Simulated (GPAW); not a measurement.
Cu3N (Pm-3m), treated twice.

The database entry behind the starting cell differs from later determinations by our own check (0.1 to 0.3 % short, probably kX units), so it need not match the best structure at ambient conditions.

Symmetry: Pm-3m, No. 221, cubic system. Conventional cell: a = 3.807 Å, b = 3.807 Å, c = 3.807 Å, α = 90.00°, β = 90.00°, γ = 90.00°. Cu has 2 N at 1.90 Å nearest. Nearest to N lie 6 Cu at 1.90 Å. Farther neighbours and most contacts between anions are not listed.

```xyz
4
Lattice="3.8070 0.0000 0.0000 0.0000 3.8070 0.0000 0.0000 0.0000 3.8070" Properties=species:S:1:pos:R:3 pbc="T T T"
Cu    1.9035    0.0000    0.0000
Cu    0.0000    1.9035    0.0000
Cu    0.0000    0.0000    1.9035
N     0.0000    0.0000    0.0000
```

The cell and positions come from the Crystallography Open Database and are kept as given unless a step says otherwise.

The first (GPAW, G0W0 on PBE, PAW, 4×4×4 mesh, 290 bands, screening to 175 eV, Godby-Needs plasmon pole) moved the gap on the mesh from 0.17 eV to 0.10 eV.

Q: What gap does the second give (GPAW, G0W0 with rALDA vertex on PBE, PAW, 4×4×4 mesh, 134 bands, screening to 105 eV, Godby-Needs plasmon pole)?

0.37 eV, that is +0.27 eV from the first. 

These stock PAW sets were not made for GW.

The 4×4×4 mesh is coarse for this cell, which bears on the long-range parts of exchange and screening.

Measured cost of this study's runs, whether or not they are used above (GPAW, PBE, Cu3N, 4 atoms, k-mesh 4×4×4, cutoff 600 eV), all on 8 MPI ranks of Intel Xeon 6975P-C (Granite Rapids), shared host:

| run | bands | screening cutoff | frequencies | wall time |
| --- | --- | --- | --- | --- |
| states at fixed density | 300 | – | – | 10 s |
| GW | 290 | 175 eV | plasmon pole | 9.7 min |
| GW | 134 | 105 eV | plasmon pole | 78 s |

Each time is that of one step. Some steps read the files of earlier runs, which need not all be listed here.

[Paths, hosts, dates, memory and timing lines, banners, echoed tables and standing remarks are left out of the program output.]

[Logs are printed without paths, hosts, clocks, repeated set-up lines and the standing remarks that a program may print on its own settings, such as how far it seeks lower states.]

[Runs of the session that timed out or met a known fault of the program may be left out.]

[Hosts, paths, dates, database ids (printed as entryN), source tags and the programs' standing remarks are cut or masked in the printed files.]
